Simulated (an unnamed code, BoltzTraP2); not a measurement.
## How the level of theory moves the band edges of GaN

Wanted: gap, extrema and masses of GaN under several levels of theory at one cell.

Calculated with the unnamed code; DFT PBEsol, scalar-relativistic, plane waves, PAW, in the first sound run; inputs show where later runs differ.

### 1. The structure

The structure is cubic, space group F-43m (No. 216). The conventional cell has a = 4.507 Å, b = 4.507 Å, c = 4.507 Å, α = 90.00°, β = 90.00°, γ = 90.00°. Nearest to Ga lie 4 N at 1.95 Å. Nearest to N lie 4 Ga at 1.95 Å. Farther neighbours and most contacts between anions are not listed.

Coordinates:

```cif
data_structure
_symmetry_space_group_name_H-M 'P 1'
_symmetry_Int_Tables_number 1
_cell_length_a 3.1869
_cell_length_b 3.1869
_cell_length_c 3.1869
_cell_angle_alpha 60.000
_cell_angle_beta 60.000
_cell_angle_gamma 60.000
_cell_volume 22.89
loop_
_atom_site_label
_atom_site_type_symbol
_atom_site_fract_x
_atom_site_fract_y
_atom_site_fract_z
_atom_site_occupancy
Ga1 Ga 0.00000 0.00000 0.00000 1
N2 N 0.25000 0.25000 0.25000 1
```

### 2. Run at the given cell

The cell keeps its given size, so that the results do not carry the functional's error in volume. Symmetry or small forces leave the ions in place.

Input file input.yaml:

```yaml
crystal:
  lattice:
    - [0.0, 2.253501, 2.253501]
    - [2.253501, 0.0, 2.253501]
    - [2.253501, 2.253501, 0.0]
  atoms:
    - { symbol: Ga, position: [0.0, 0.0, 0.0] }
    - { symbol: "N", position: [0.25, 0.25, 0.25] }
kpoints:
  mp_grid: { grid: [10, 10, 10] }
hamiltonian:
  xc: pbesol
scf:
  occupations: { method: gaussian, width: 0.02 }
output:
  forces: true
  stress: true
  eigenvalues: true
  populations: true
```

Run with:

```bash
> dft run input.yaml --threads 4 --pin off --max-ram 9216MiB --backend cpu --events-out ev --progress --plain --runs-dir out
```

Numbers of over 12 decimals in the logs are rounded to 6 here.

The log of the run:

```text
Engine: dft, x86_64-unknown-linux-gnu
Pseudopotentials: kind: paw
Pseudopotential: Ga, paw, valence charge 13, recommended cutoff 420 eV (normal), Ga.paw
Pseudopotential: N, paw, valence charge 5, recommended cutoff 420 eV (normal), N.paw
Functional definition: PBEsol
  exchange = pbesol_x
  correlation = pbesol_c
Crystal: 2 atoms, lattice volume = 22.888 Å³
[...]
k-point 1: bands = [... 5 lower, -3.6521, 8.3962, 9.4022, 9.4022, 12.0397, 19.2089, 19.8759, 19.8759]
  k-point 2: bands = [... 5 lower, -3.6510, 6.5749, 9.1364, 9.1364, 13.1113, 18.4291, 20.1389, 20.1389]
  k-point 46: bands = [... 5 lower, -1.6678, 3.7102, 5.8705, 5.8948, 15.2283, 17.6578, 20.1291, 20.5298]
--- Löwdin populations: 2 sites ---
  site symbol       q [e]
     0     Ga     12.2682
     1      N      5.6963
  spilling = 0.001972 (of n_electrons = 18.000000)
[key lines of the parts left out:]
SCF converged after 6 iterations
Free energy (F): -4122.834565 eV
Fermi energy:    10.341925 eV
P = ⅓ Tr σ = -1.1086 GPa (-11.086 kbar)
```

It took 0.82 s on 4 threads of Intel Xeon Platinum 8488C (Sapphire Rapids), shared host; peak memory 0.33 GiB; 2.2 s of CPU time.

Numbers from this step:

- free energy: -4122.8346 eV
- pressure: -1.109 GPa
- energy per atom: -2061.4173 eV
- volume per atom: 11.44 Å³
- VBM k: 0, 0, 0
- CBM k: 0, 0, 0
- gap on the ground-state mesh: 1.665 eV
- direct gap on the ground-state mesh: 1.665 eV

At this level the gap is 1.66 eV on the k-mesh of the self-consistent run, which can miss the band edges.

### 3. Effective masses

The curvature is taken from levels at small steps around each extremum, in 13 directions and at two step lengths.

input.yaml, the sections that differ from step 2:

```yaml
scf:
  occupations: { method: gaussian, width: 0.01 }
  n_extra_bands: 8
output:
  eigenvalues: true
  eigenstates:
    kpoints:
      - [0.0, 0.0, 0.0]
      - [0.0, 0.002869247, 0.002869247]
      - [0.002869247, 0.0, 0.002869247]
      - [0.002869247, 0.002869247, 0.0]
      - [0.002028864, 0.002028864, 0.004057727]
      - [-0.002028864, 0.002028864, 0.0]
      - [0.002028864, 0.004057727, 0.002028864]
      - [-0.002028864, 0.0, 0.002028864]
      [... 98 more points cut here ...]
checkpoint:
  read: start.run
  write: ck
  compress: false
  write_wavefunctions: false
  write_every: 100000
# crystal, kpoints, hamiltonian: as in step 2
```

The log of the run:

```text
Warning: checkpoint.read: basis.xc_grid differs: saved 2, current 1 (points along each axis for each point of the dense box; where the key is left out runs that use forces, runs that use the stress, dielectric runs by a finite field, finite-displacement phonons, runs of phonons.displacement_patterns under a GGA or a meta-GGA, phonons by method: dfpt, dielectric runs by the response, runs on support functions, runs on [...]
[...]
--- Band table (eV; the first three rows and the last of 47) ---
  k-point 0: bands = [... 5 lower, -3.6507, 9.5095, 9.5095, 9.5095, 11.1741, 19.7113, 19.7113, 19.7113, ... 4 higher]
  k-point 1: bands = [... 5 lower, -3.6520, 8.3962, 9.4022, 9.4022, 12.0397, 19.2089, 19.8759, 19.8759, ... 4 higher]
  k-point 2: bands = [... 5 lower, -3.6509, 6.5749, 9.1364, 9.1364, 13.1113, 18.4291, 20.1389, 20.1389, ... 4 higher]
  k-point 46: bands = [... 5 lower, -1.6678, 3.7102, 5.8705, 5.8948, 15.2283, 17.6578, 20.1291, 20.5298, ... 4 higher]
[key lines of the parts left out:]
SCF converged after 6 iterations
Free energy (F): -4122.834565 eV
Fermi energy:    10.341828 eV
```

Wall time 2.5 s (4 threads); peak memory 0.34 GiB.

Numbers from this step:

* gap: 1.665 eV
* least direct gap at the extrema: 1.665 eV

Principal masses from central differences at 0.008 and 0.03 1/Å; none where several bands meet, where no mass tensor could be fitted or where the gap at the point is too small for a parabola. Band extrema:

```
      band  point  k1  k2  k3  valleys in the zone  degeneracy  E - E_VBM (eV)  direct gap there (eV)  m1 (m_e)  m2 (m_e)  m3 (m_e)  DOS mass of one valley (m_e)  conductivity mass (m_e)  non-parabolicity (1/eV)
conduction      Γ   0   0   0                    1           1           1.665                  1.665     0.151     0.151     0.151                         0.151                    0.151                        -
   valence      Γ   0   0   0                    1           3               0                  1.665         -         -         -                             -                        -                        -
```

The refined gap is 1.665 eV, within a few meV of the value on the ground-state mesh. The valence top is threefold here, which spin–orbit coupling would split.

### 4. Ground state, LDA

This step: DFT LDA, scalar-relativistic, plane waves, PAW (unnamed code).

input.yaml, the sections that differ from step 3:

```yaml
hamiltonian:
  xc: lda
scf:
  occupations: { method: gaussian, width: 0.01 }
output:
  forces: true
  stress: true
  eigenvalues: true
  populations: true
# crystal, kpoints: as in step 3
# checkpoint: removed
```

The log of the run:

```text
[...]
Crystal: 2 atoms, lattice volume = 22.888 Å³
Basis set: ecut = 420 eV, 459 PW (Γ)
Bands: 13, of which v1, the nominal top of the filled ones, is band 9 counted from 1 (8 counted from 0)
Symmetry: 24 space group operations
[...]
k-points: 47 of 1000 (time reversal used)
[...]
k-point 1: bands = [... 5 lower, -3.9921, 8.1859, 9.1724, 9.1724, 11.8525, 18.8983, 19.5617, 19.5617]
  k-point 2: bands = [... 5 lower, -3.9910, 6.3673, 8.9059, 8.9059, 12.9033, 18.1283, 19.8277, 19.8277]
  k-point 46: bands = [... 5 lower, -1.8489, 3.4438, 5.6457, 5.6716, 15.0112, 17.3114, 19.8734, 20.2713]
--- Löwdin populations: 2 sites ---
  site symbol       q [e]
     0     Ga     12.2829
     1      N      5.6822
  spilling = 0.001938 (of n_electrons = 18.000000)
[key lines of the parts left out:]
SCF converged after 6 iterations
Free energy (F): -4082.067113 eV
Fermi energy:    10.145917 eV
P = ⅓ Tr σ = -6.4859 GPa (-64.859 kbar)
```

It took 2.2 s on 4 threads; peak memory 0.36 GiB; 3.4 s of CPU time.

This step gave:

```
free energy                         : -4082.0671 eV
pressure                            : -6.486 GPa
energy per atom                     : -2041.0336 eV
gap on the ground-state mesh        : 1.732 eV
direct gap on the ground-state mesh : 1.732 eV
```

Against step 2 (now LDA and smearing width 0.01 eV), the gap on the ground-state mesh goes from 1.66 to 1.73 eV and the pressure goes from -1.11 GPa to -6.49 GPa.

### 5. Curvature at the band edges, LDA

Against step 3, at the same geometry, the functional changes.

input.yaml, the sections that differ from step 4:

```yaml
scf:
  occupations: { method: gaussian, width: 0.01 }
  n_extra_bands: 8
output:
  eigenvalues: true
  eigenstates:
    kpoints:
      - [0.0, 0.0, 0.0]
      - [0.0, 0.002869247, 0.002869247]
      - [0.002869247, 0.0, 0.002869247]
      - [0.002869247, 0.002869247, 0.0]
      - [0.002028864, 0.002028864, 0.004057727]
      - [-0.002028864, 0.002028864, 0.0]
      - [0.002028864, 0.004057727, 0.002028864]
      - [-0.002028864, 0.0, 0.002028864]
      [... 98 more points cut here ...]
checkpoint:
  read: start.run
  write: ck
  compress: false
  write_wavefunctions: false
  write_every: 100000
# crystal, kpoints, hamiltonian: as in step 4
```

Total energies of two functionals don't compare.

The log of the run:

```text
[...]
Crystal: 2 atoms, lattice volume = 22.888 Å³
Basis set: ecut = 420 eV, 459 PW (Γ)
Bands: 17, of which v1, the nominal top of the filled ones, is band 9 counted from 1 (8 counted from 0)
Symmetry: 24 space group operations
[...]
k-points: 47 of 1000 (time reversal used)
[...]
--- Band table (eV; the first three rows and the last of 47) ---
  k-point 0: bands = [... 5 lower, -3.9908, 9.2797, 9.2797, 9.2797, 11.0121, 19.3981, 19.3981, 19.3981, ... 4 higher]
  k-point 1: bands = [... 5 lower, -3.9921, 8.1860, 9.1724, 9.1724, 11.8525, 18.8983, 19.5617, 19.5617, ... 4 higher]
  k-point 2: bands = [... 5 lower, -3.9910, 6.3673, 8.9060, 8.9060, 12.9033, 18.1283, 19.8277, 19.8277, ... 4 higher]
  k-point 46: bands = [... 5 lower, -1.8489, 3.4438, 5.6458, 5.6716, 15.0112, 17.3114, 19.8734, 20.2713, ... 4 higher]
[key lines of the parts left out:]
SCF converged after 2 iterations
Free energy (F): -4082.067113 eV
Fermi energy:    10.145935 eV
```

Elapsed: 1.2 s, on 4 threads; peak memory 0.34 GiB.

Numbers from this step:

| Item | Value |
| --- | --- |
| gap | 1.732 eV |
| least direct gap at the extrema | 1.732 eV |

Principal masses from central differences at 0.008 and 0.03 1/Å; none where several bands meet, where no mass tensor could be fitted or where the gap at the point is too small for a parabola. Band extrema:

```
      band  point  k1  k2  k3  valleys in the zone  degeneracy  E - E_VBM (eV)  direct gap there (eV)  m1 (m_e)  m2 (m_e)  m3 (m_e)  DOS mass of one valley (m_e)  conductivity mass (m_e)  non-parabolicity (1/eV)
conduction      Γ   0   0   0                    1           1           1.732                  1.732     0.159     0.159     0.159                         0.159                    0.159                        -
   valence      Γ   0   0   0                    1           3               0                  1.732         -         -         -                             -                        -                        -
```

The gap goes from 1.66 eV at the first level to 1.73 eV.

### 6. Ground state, PBE

The same cell under PBE, so that only the level of theory changes.

This step: DFT PBE, scalar-relativistic, plane waves, PAW (unnamed code).

input.yaml, the sections that differ from step 5:

```yaml
hamiltonian:
  xc: pbe
scf:
  occupations: { method: gaussian, width: 0.01 }
output:
  forces: true
  stress: true
  eigenvalues: true
  populations: true
# crystal, kpoints: as in step 5
# checkpoint: removed
```

The log of the run:

```text
[...]
Crystal: 2 atoms, lattice volume = 22.888 Å³
Basis set: ecut = 420 eV, 459 PW (Γ), exchange–correlation on 48×48×48 points (8 copies of the dense FFT grid, shifted against one another)
Bands: 13, of which v1, the nominal top of the filled ones, is band 9 counted from 1 (8 counted from 0)
Symmetry: 24 space group operations
[...]
k-points: 47 of 1000 (time reversal used)
[...]
k-point 1: bands = [... 5 lower, -3.5216, 8.5499, 9.5440, 9.5440, 12.2259, 19.4633, 20.1242, 20.1242]
  k-point 2: bands = [... 5 lower, -3.5204, 6.7404, 9.2814, 9.2814, 13.3060, 18.6829, 20.3847, 20.3847]
  k-point 46: bands = [... 5 lower, -1.5720, 3.9009, 6.0621, 6.0913, 15.4783, 17.8458, 20.3680, 20.8404]
--- Löwdin populations: 2 sites ---
  site symbol       q [e]
     0     Ga     12.2418
     1      N      5.7230
  spilling = 0.001957 (of n_electrons = 18.000000)
[key lines of the parts left out:]
SCF converged after 6 iterations
Free energy (F): -4167.898142 eV
Fermi energy:    10.508320 eV
P = ⅓ Tr σ = 5.0267 GPa (50.267 kbar)
```

Run time: 0.66 s. Hardware: 4 threads; peak memory 0.35 GiB; 1.8 s of CPU time.

This step gave:

```
free energy                         : -4167.8981 eV
pressure                            : 5.027 GPa
energy per atom                     : -2083.9491 eV
gap on the ground-state mesh        : 1.717 eV
direct gap on the ground-state mesh : 1.717 eV
```

Against step 4 (now PBE), the gap on the ground-state mesh goes from 1.73 to 1.72 eV.

### 7. Curvature at the band edges, PBE

The geometry of step 5 again, with the functional changed.

input.yaml, the sections that differ from step 6:

```yaml
scf:
  occupations: { method: gaussian, width: 0.01 }
  n_extra_bands: 8
output:
  eigenvalues: true
  eigenstates:
    kpoints:
      - [0.0, 0.0, 0.0]
      - [0.0, 0.002869247, 0.002869247]
      - [0.002869247, 0.0, 0.002869247]
      - [0.002869247, 0.002869247, 0.0]
      - [0.002028864, 0.002028864, 0.004057727]
      - [-0.002028864, 0.002028864, 0.0]
      - [0.002028864, 0.004057727, 0.002028864]
      - [-0.002028864, 0.0, 0.002028864]
      [... 98 more points cut here ...]
checkpoint:
  read: start.run
  write: ck
  compress: false
  write_wavefunctions: false
  write_every: 100000
# crystal, kpoints, hamiltonian: as in step 6
```

The log of the run:

```text
[...]
Crystal: 2 atoms, lattice volume = 22.888 Å³
Basis set: ecut = 420 eV, 459 PW (Γ)
Bands: 17, of which v1, the nominal top of the filled ones, is band 9 counted from 1 (8 counted from 0)
Symmetry: 24 space group operations
[...]
k-points: 47 of 1000 (time reversal used)
[...]
--- Band table (eV; the first three rows and the last of 47) ---
  k-point 0: bands = [... 5 lower, -3.5203, 9.6498, 9.6498, 9.6498, 11.3667, 19.9613, 19.9613, 19.9613, ... 4 higher]
  k-point 1: bands = [... 5 lower, -3.5216, 8.5499, 9.5440, 9.5440, 12.2259, 19.4633, 20.1242, 20.1242, ... 4 higher]
  k-point 2: bands = [... 5 lower, -3.5204, 6.7404, 9.2814, 9.2814, 13.3060, 18.6829, 20.3847, 20.3847, ... 4 higher]
  k-point 46: bands = [... 5 lower, -1.5720, 3.9009, 6.0621, 6.0913, 15.4783, 17.8458, 20.3680, 20.8404, ... 4 higher]
[key lines of the parts left out:]
SCF converged after 6 iterations
Free energy (F): -4167.898142 eV
Fermi energy:    10.508316 eV
```

Elapsed: 1.1 s, on 4 threads; peak memory 0.34 GiB; 3.4 s of CPU time.

Numbers from this step:

```
gap                             : 1.717 eV
least direct gap at the extrema : 1.717 eV
```

Principal masses from central differences at 0.008 and 0.03 1/Å; none where several bands meet, where no mass tensor could be fitted or where the gap at the point is too small for a parabola. Band extrema:

```
      band  point  k1  k2  k3  valleys in the zone  degeneracy  E - E_VBM (eV)  direct gap there (eV)  m1 (m_e)  m2 (m_e)  m3 (m_e)  DOS mass of one valley (m_e)  conductivity mass (m_e)  non-parabolicity (1/eV)
conduction      Γ   0   0   0                    1           1           1.717                  1.717     0.155     0.155     0.155                         0.155                    0.155                        -
   valence      Γ   0   0   0                    1           3               0                  1.717         -         -         -                             -                        -                        -
```

The gap goes from 1.66 eV at the first level to 1.72 eV.

### 8. Ground state, r2SCAN

The same cell under r2SCAN, with the cutoff that its files recommend.

This step: DFT r2SCAN, scalar-relativistic, plane waves, PAW (unnamed code).

input.yaml, the sections that differ from step 7:

```yaml
hamiltonian:
  xc: r2scan
scf:
  occupations: { method: gaussian, width: 0.01 }
output:
  forces: true
  stress: true
  eigenvalues: true
  populations: true
# crystal, kpoints: as in step 7
# checkpoint: removed
```

The log of the run:

```text
[...]
Crystal: 2 atoms, lattice volume = 22.888 Å³
Basis set: ecut = 500 eV, 561 PW (Γ), exchange–correlation on 96×96×96 points (64 copies of the dense FFT grid, shifted against one another)
Bands: 13, of which v1, the nominal top of the filled ones, is band 9 counted from 1 (8 counted from 0)
Symmetry: 24 space group operations
[...]
k-points: 47 of 1000 (time reversal used)
[...]
k-point 1: bands = [... 5 lower, -4.1763, 8.2805, 9.2647, 9.2647, 12.3554, 19.8971, 20.5663, 20.5663]
  k-point 2: bands = [... 5 lower, -4.1749, 6.4152, 8.9954, 8.9954, 13.4956, 19.1136, 20.8287, 20.8287]
  k-point 46: bands = [... 5 lower, -2.3913, 3.5583, 5.6876, 5.7574, 15.6940, 18.2969, 20.8134, 21.3408]
--- Löwdin populations: 2 sites ---
  site symbol       q [e]
     0     Ga     12.1918
     1      N      5.7688
  spilling = 0.002189 (of n_electrons = 18.000000)
[key lines of the parts left out:]
SCF converged after 8 iterations
Free energy (F): -4176.372593 eV
Fermi energy:    10.437733 eV
P = ⅓ Tr σ = -1.1790 GPa (-11.790 kbar)
```

Run time: 1.3 s. Hardware: 4 threads; peak memory 0.39 GiB.

Numbers from this step:

```
free energy                         : -4176.3726 eV
pressure                            : -1.179 GPa
energy per atom                     : -2088.1863 eV
gap on the ground-state mesh        : 2.128 eV
direct gap on the ground-state mesh : 2.128 eV
```

Against step 6 (now r2SCAN and cutoff 500 eV), the gap on the ground-state mesh goes from 1.72 to 2.13 eV. The first move goes the expected way: in the generalised Kohn-Sham scheme the meta-GGA's τ-dependent potential widens gaps.

[end of part 1 of 2]

[Launcher and loader lines and one remark on files are left out of these logs.]

[Logs are printed without paths, hosts, clocks, repeated set-up lines and the standing remarks that a program may print on its own settings, such as how far it seeks lower states.]

[Hosts, paths, dates, database ids (printed as entryN), source tags and the programs' standing remarks are cut or masked in the printed files.]
